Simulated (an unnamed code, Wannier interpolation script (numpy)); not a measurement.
# MnHg: cost and accuracy of the Hall conductivities, part 3 of 3

Aim: repeat the whole chain for MnHg with tighter settings, and see what each step buys.

unnamed code; PBE, plane waves, spinors with spin–orbit coupling; Wannier interpolation.

So far. Step 8 (SCF on spinors, the unnamed code): The run ends ferromagnetic, in the typed pattern. Step 8 (SCF on spinors, the unnamed code): Against the run before, the free energy moves by -51 meV an atom.

**10. Sums over the zone**

Level of this step: Wannier interpolation of PBE plane-wave DFT on spinors with spin-orbit coupling, norm-conserving fully relativistic potentials; rigid bands, intrinsic parts; majority spin along the axis (Wannier interpolation script (numpy)).

The script again builds its own model from the overlaps and sums it.

berry.in

```
seed = w
model = projections
fermi_energy = 16.62746
temperature = 300
threads = 2
electrons = 19
moments = -0.000 -0.000 3.591  -0.000 0.000 0.007
meshes = 15 15 15  35 35 35  55 55 55
reduce_mesh = true
outer_window = 6.72 52.28
frozen_window = 6.72 20.63
subspace_iterations = 15
spread_steps = 150
start = atomic
broadening = 0.1
plane = -0.5 -0.0 -0.5  1 0 0  0 0 1
plane_points = 61
node_window = 0.2
node_mesh = 14
tight_binding_limit = true
bands_file = bands.tsv
path = 0 0 0  0 0.5 0  0.5 0.5 0  0 0 0  0 0 0.5  0 0.5 0.5
check_window = 1.5
```

Started as:

```
python berry.py berry.in
```

The program printed:

```text
Wannier interpolation of Berry-phase quantities

 bands 88, functions 36, k-points 125 (5 5 5), neighbours 6
 states in the outer window: 64 to 71; frozen: 23 to 26
 subspace: Omega_I = 26.5202 A^2 after 15 iterations; least singular value of the projections 1.17e-01; spread descent 47 steps; share on the trial orbitals 0.9897
 total spread 43.3440 A^2
   n      centre (A)                     spread (A^2)
   1    1.6440    1.6440    1.6565     1.6591
   2    1.6440    1.6440    1.6565     1.5928
   3    1.6440    1.6440    1.6565     1.9280
   4    1.6440    1.6440    1.6565     2.0270
   5    1.6440    1.6440    1.6565     1.9240
   6    1.6440    1.6440    1.6565     2.0217
[...]
sums are averaged over 16 operations of the point group (8 with time reversal)
 Fermi level of the model for 19 electrons at 300 K: 16.6435 eV (+16 meV from the typed one)

 bands on the path within 1.5 eV of the Fermi level: miss against the run's own, r.m.s. 17.6 meV, largest 121 meV (690 levels)
 model ready after 18 s

 anomalous Hall conductivity at the Fermi level (S/cm)
   mesh            T = 0: yz          zx          xy    |  T: yz          zx          xy       seconds   points summed
   15   15   15          0.0         0.0       -87.4  |         0.0         0.0       -89.2       5.5      3375
   35   35   35          0.0         0.0       -73.4  |         0.0         0.0       -27.6       8.9      5000
   55   55   55          0.0         0.0       -73.0  |         0.0         0.0       -54.0      24.3     15750
 mesh 15 15 15: spin Hall z:xy x:yz y:zx     121.1     -37.9     -79.9; orbital     872.9    1014.3    1052.6; Nernst   0.000   0.000  -0.848
 mesh 35 35 35: spin Hall z:xy x:yz y:zx     113.7     -33.3     -74.0; orbital     857.5     966.4    1007.4; Nernst   0.000   0.000  -0.647
 mesh 55 55 55: spin Hall z:xy x:yz y:zx     107.3     -22.8     -73.1; orbital     861.2     937.5     961.1; Nernst   0.000   0.000  -0.143
 without the off-diagonal position elements, mesh 35 35 35, at T:         0.0         0.0       -16.5
 largest part removed by the averaging on the shifted mesh 15 15 15 (noise of model and mesh): ahc 32, shc 172, ohc 275

 at the Fermi level, T = 300 K: states below 18.999, density of states 1.304 /eV a cell
 anomalous Nernst conductivity yz zx xy (A/(m K)):     0.000     0.000    -0.143
 plasma energies xx yy zz (eV):    5.776    5.776    5.629
 spin moment of the model (muB):    0.000    0.000    3.958
 orbital moment about the atoms (muB):   0.0000   0.0000   0.0242
 spin Hall conductivity ((hbar/e) S/cm); rows current, columns field
   x         0.0        0.0        0.0
             0.0        0.0      -22.8
             0.0       73.1        0.0
   y         0.0        0.0       22.8
             0.0        0.0        0.0
           -73.1        0.0        0.0
   z         0.0      107.3        0.0
          -107.3        0.0        0.0
             0.0        0.0        0.0
 orbital (atom-centred) Hall conductivity ((hbar/e) S/cm); rows current, columns field
   x         0.0        0.0        0.0
             0.0        0.0      937.5
             0.0     -961.1        0.0
   y         0.0        0.0     -937.5
             0.0        0.0        0.0
           961.1        0.0        0.0
   z         0.0      861.2        0.0
          -861.2        0.0        0.0
             0.0        0.0        0.0
[...]
curvature map on 61 x 61 points: largest |Omega| x y z (A^2)       27.1        0.0       18.5

 touching points of neighbouring bands within 0.2 eV: 24 found (7 s; the search isn't exhaustive)
    k (fractional)              lower band  E-EF (eV)  Chern number
   0.0807  -0.2765   0.0000       19       0.175 line or unresolved
  -0.2765   0.0807   0.0000       19       0.175 line or unresolved
   0.1578   0.2964   0.0000       19       0.162 line or unresolved
   0.2964   0.1578   0.0000       19       0.162 line or unresolved
  -0.2720  -0.0472   0.0000       19       0.168 line or unresolved
  -0.0472  -0.2720   0.0000       19       0.168 line or unresolved
   0.0094  -0.2698   0.0000       19       0.164 line or unresolved
  -0.2698   0.0094   0.0000       19       0.164 line or unresolved
  -0.1175   0.2842   0.0000       19       0.180 line or unresolved
   0.2842  -0.1175   0.0000       19       0.180 line or unresolved
   0.2990  -0.1645   0.0000       19       0.154 line or unresolved
  -0.1645   0.2990   0.0000       19       0.154 line or unresolved
   0.0000   0.0000  -0.2601       19       0.162       -1
   0.0180   0.2701   0.0000       19       0.165 line or unresolved
   0.2701   0.0180   0.0000       19       0.165 line or unresolved
   0.2072  -0.3188   0.0000       19       0.051 line or unresolved
  -0.3188   0.2072   0.0000       19       0.051 line or unresolved
   0.2867  -0.1273   0.0000       19       0.179 line or unresolved
  -0.1273   0.2867   0.0000       19       0.179 line or unresolved
   0.2702  -0.0216   0.0000       19       0.165 line or unresolved
  -0.0216   0.2702   0.0000       19       0.165 line or unresolved
  -0.3136  -0.1972   0.0000       19       0.084 line or unresolved
  -0.1972  -0.3136   0.0000       19       0.084 line or unresolved
   0.0000   0.0000   0.2601       19       0.162       +1

 done after 78 s
```

Elapsed: 78 s, on 2 threads of Arm Neoverse V1, shared host; peak memory 0.58 GiB.

The model follows the run's bands within 1.5 eV of the Fermi energy to 18 meV r.m.s. and 121 meV at worst, inside the 50 and 400 meV that were set as limits.

On the meshes from coarse to fine the Hall conductivity along the spin axis at 300 K reads -89, -28 and -54 S/cm. The last step changes it by about 49 %, so the sum is not converged.

On the meshes from coarse to fine the spin Hall component z:xy at 300 K reads 121, 114 and 107 (hbar/e) S/cm. The last step changes it by about 6 %, in the same direction as the step before and not much less, so it is still drifting.

**11. Side by side**

```
                              run  Hall conductivity along the spin axis (S/cm)  spin Hall conductivity ((hbar/e) S/cm)  miss along the path near the Fermi energy, r.m.s. (eV)  core-minutes
 910 eV, SCF 5×5×5, Wannier 4×4×4                                           -10                                     113                                                  0.0199           9.6
1040 eV, SCF 6×6×6, Wannier 4×4×4                                           -33                                      89                                                  0.0145            13
1310 eV, SCF 8×8×8, Wannier 5×5×5                                           -54                                     107                                                  0.0176            18
```

The runs together. Anomalous Hall conductivity against shift of the Fermi energy, zero at the neutral filling:

```
shift of the Fermi energy (eV)  910 eV, SCF 5×5×5, Wannier 4×4×4 (S/cm)  1040 eV, SCF 6×6×6, Wannier 4×4×4 (S/cm)  1310 eV, SCF 8×8×8, Wannier 5×5×5 (S/cm)
                         -1.50                                     -158                                      -126                                      -146
                         -1.40                                     -176                                      -140                                      -163
                         -1.35                                     -198                                      -158                                      -172
                         -1.25                                     -229                                      -168                                      -160
                         -1.20                                     -241                                      -159                                      -173
                         -1.10                                     -346                                      -228                                      -241
                         -1.00                                     -334                                      -304                                      -191
                         -0.95                                     -326                                      -322                                      -136
                         -0.85                                     -370                                      -389                                      -373
                         -0.75                                     -384                                      -414                                      -432
                         -0.70                                     -350                                      -412                                      -432
                         -0.60                                     -234                                      -292                                      -330
                         -0.55                                     -228                                      -296                                      -295
                         -0.45                                     -224                                      -282                                      -289
                         -0.35                                     -176                                      -224                                      -225
                         -0.30                                     -134                                      -188                                      -182
                         -0.20                                    -67.8                                      -119                                      -122
                         -0.10                                    -29.9                                     -69.4                                     -80.7
                         -0.05                                    -15.4                                     -54.4                                     -60.6
                          0.00                                     -9.6                                     -32.5                                       -54
                          0.05                                    -14.1                                     -20.3                                     -42.1
                          0.10                                    -26.4                                        -5                                     -35.1
                          0.20                                    -71.8                                     -23.2                                     -52.5
                          0.30                                    -84.2                                     -82.8                                      -137
                          0.35                                    -67.3                                      -118                                      -149
                          0.45                                     -193                                      -264                                      -268
                          0.55                                     -314                                      -309                                      -341
                          0.60                                     -412                                      -340                                      -357
                          0.70                                     -487                                      -221                                      -243
                          0.75                                     -253                                      57.5                                      76.6
                          0.85                                      273                                       437                                       324
                          0.95                                      404                                       279                                       189
                          1.00                                      160                                       135                                     -14.3
                          1.10                                      130                                       160                                       160
                          1.20                                     83.1                                     -36.9                                        -5
                          1.25                                     57.8                                      -189                                      -233
                          1.35                                     -341                                       167                                      -244
                          1.40                                     -341                                       557                                       4.2
                          1.50                                      147                                       346                                       305
```

**12. Summary of results**

```json
{"Hall conductivity along the spin axis, 910 eV, SCF 5×5×5, Wannier 4×4×4": "-10 S/cm", "Hall conductivity along the spin axis, 1040 eV, SCF 6×6×6, Wannier 4×4×4": "-33 S/cm, in doubt", "Hall conductivity along the spin axis, 1310 eV, SCF 8×8×8, Wannier 5×5×5": "-54 S/cm, in doubt"}
```

In words: From the first to the last of the runs compared the Hall conductivity along the spin axis goes from -10 to -54 S/cm, at 1.9 times the cost; the last two runs differ by about 21, less than the last mesh step of their own sums (26), so at the Fermi energy no effect of these settings is shown. In doubt for 910 eV, SCF 5×5×5, Wannier 4×4×4: the spin Hall value (on the coarsest mesh the averaging over the point group removed a part that isn't small against it). In doubt for 1040 eV, SCF 6×6×6, Wannier 4×4×4: the Hall value (not converged in the mesh) and the spin Hall value (not converged in the mesh; on the coarsest mesh the averaging over the point group removed a part that isn't small against it). In doubt for 1310 eV, SCF 8×8×8, Wannier 5×5×5: the Hall value (not converged in the mesh) and the spin Hall value (on the coarsest mesh the averaging over the point group removed a part that isn't small against it). The key l_leaves_out is set in some of the runs alone, so the orbital Hall values in their logs rest on different operators. The spin Hall value goes 113? → 89? → 107? (? marks a value in doubt). The net moment goes 4.02 → 3.98 → 3.91 μB, and the miss along the path 20 → 14 → 18 meV. Only the intrinsic part is computed; wherever there are carriers, scattering adds side-jump and skew parts of either sign. The typed magnetic state was kept; it was not shown to be the lowest, and a real sample may order otherwise.

[Logs and program files are shortened in this print: banners, set-up blocks, solver, clock and traceback lines can be left out without a mark of their own.]

[Logs are printed without paths, hosts, clocks, repeated set-up lines and the standing remarks that a program may print on its own settings, such as how far it seeks lower states.]

[Hosts, paths, dates, database ids (printed as entryN), source tags and the programs' standing remarks are cut or masked in the printed files.]

[Where a cell is said to come from a database of computed structures, the database is the Materials Project.]

[Lattice constants of own cells that a recipe calls measured were typed without a cited source.]
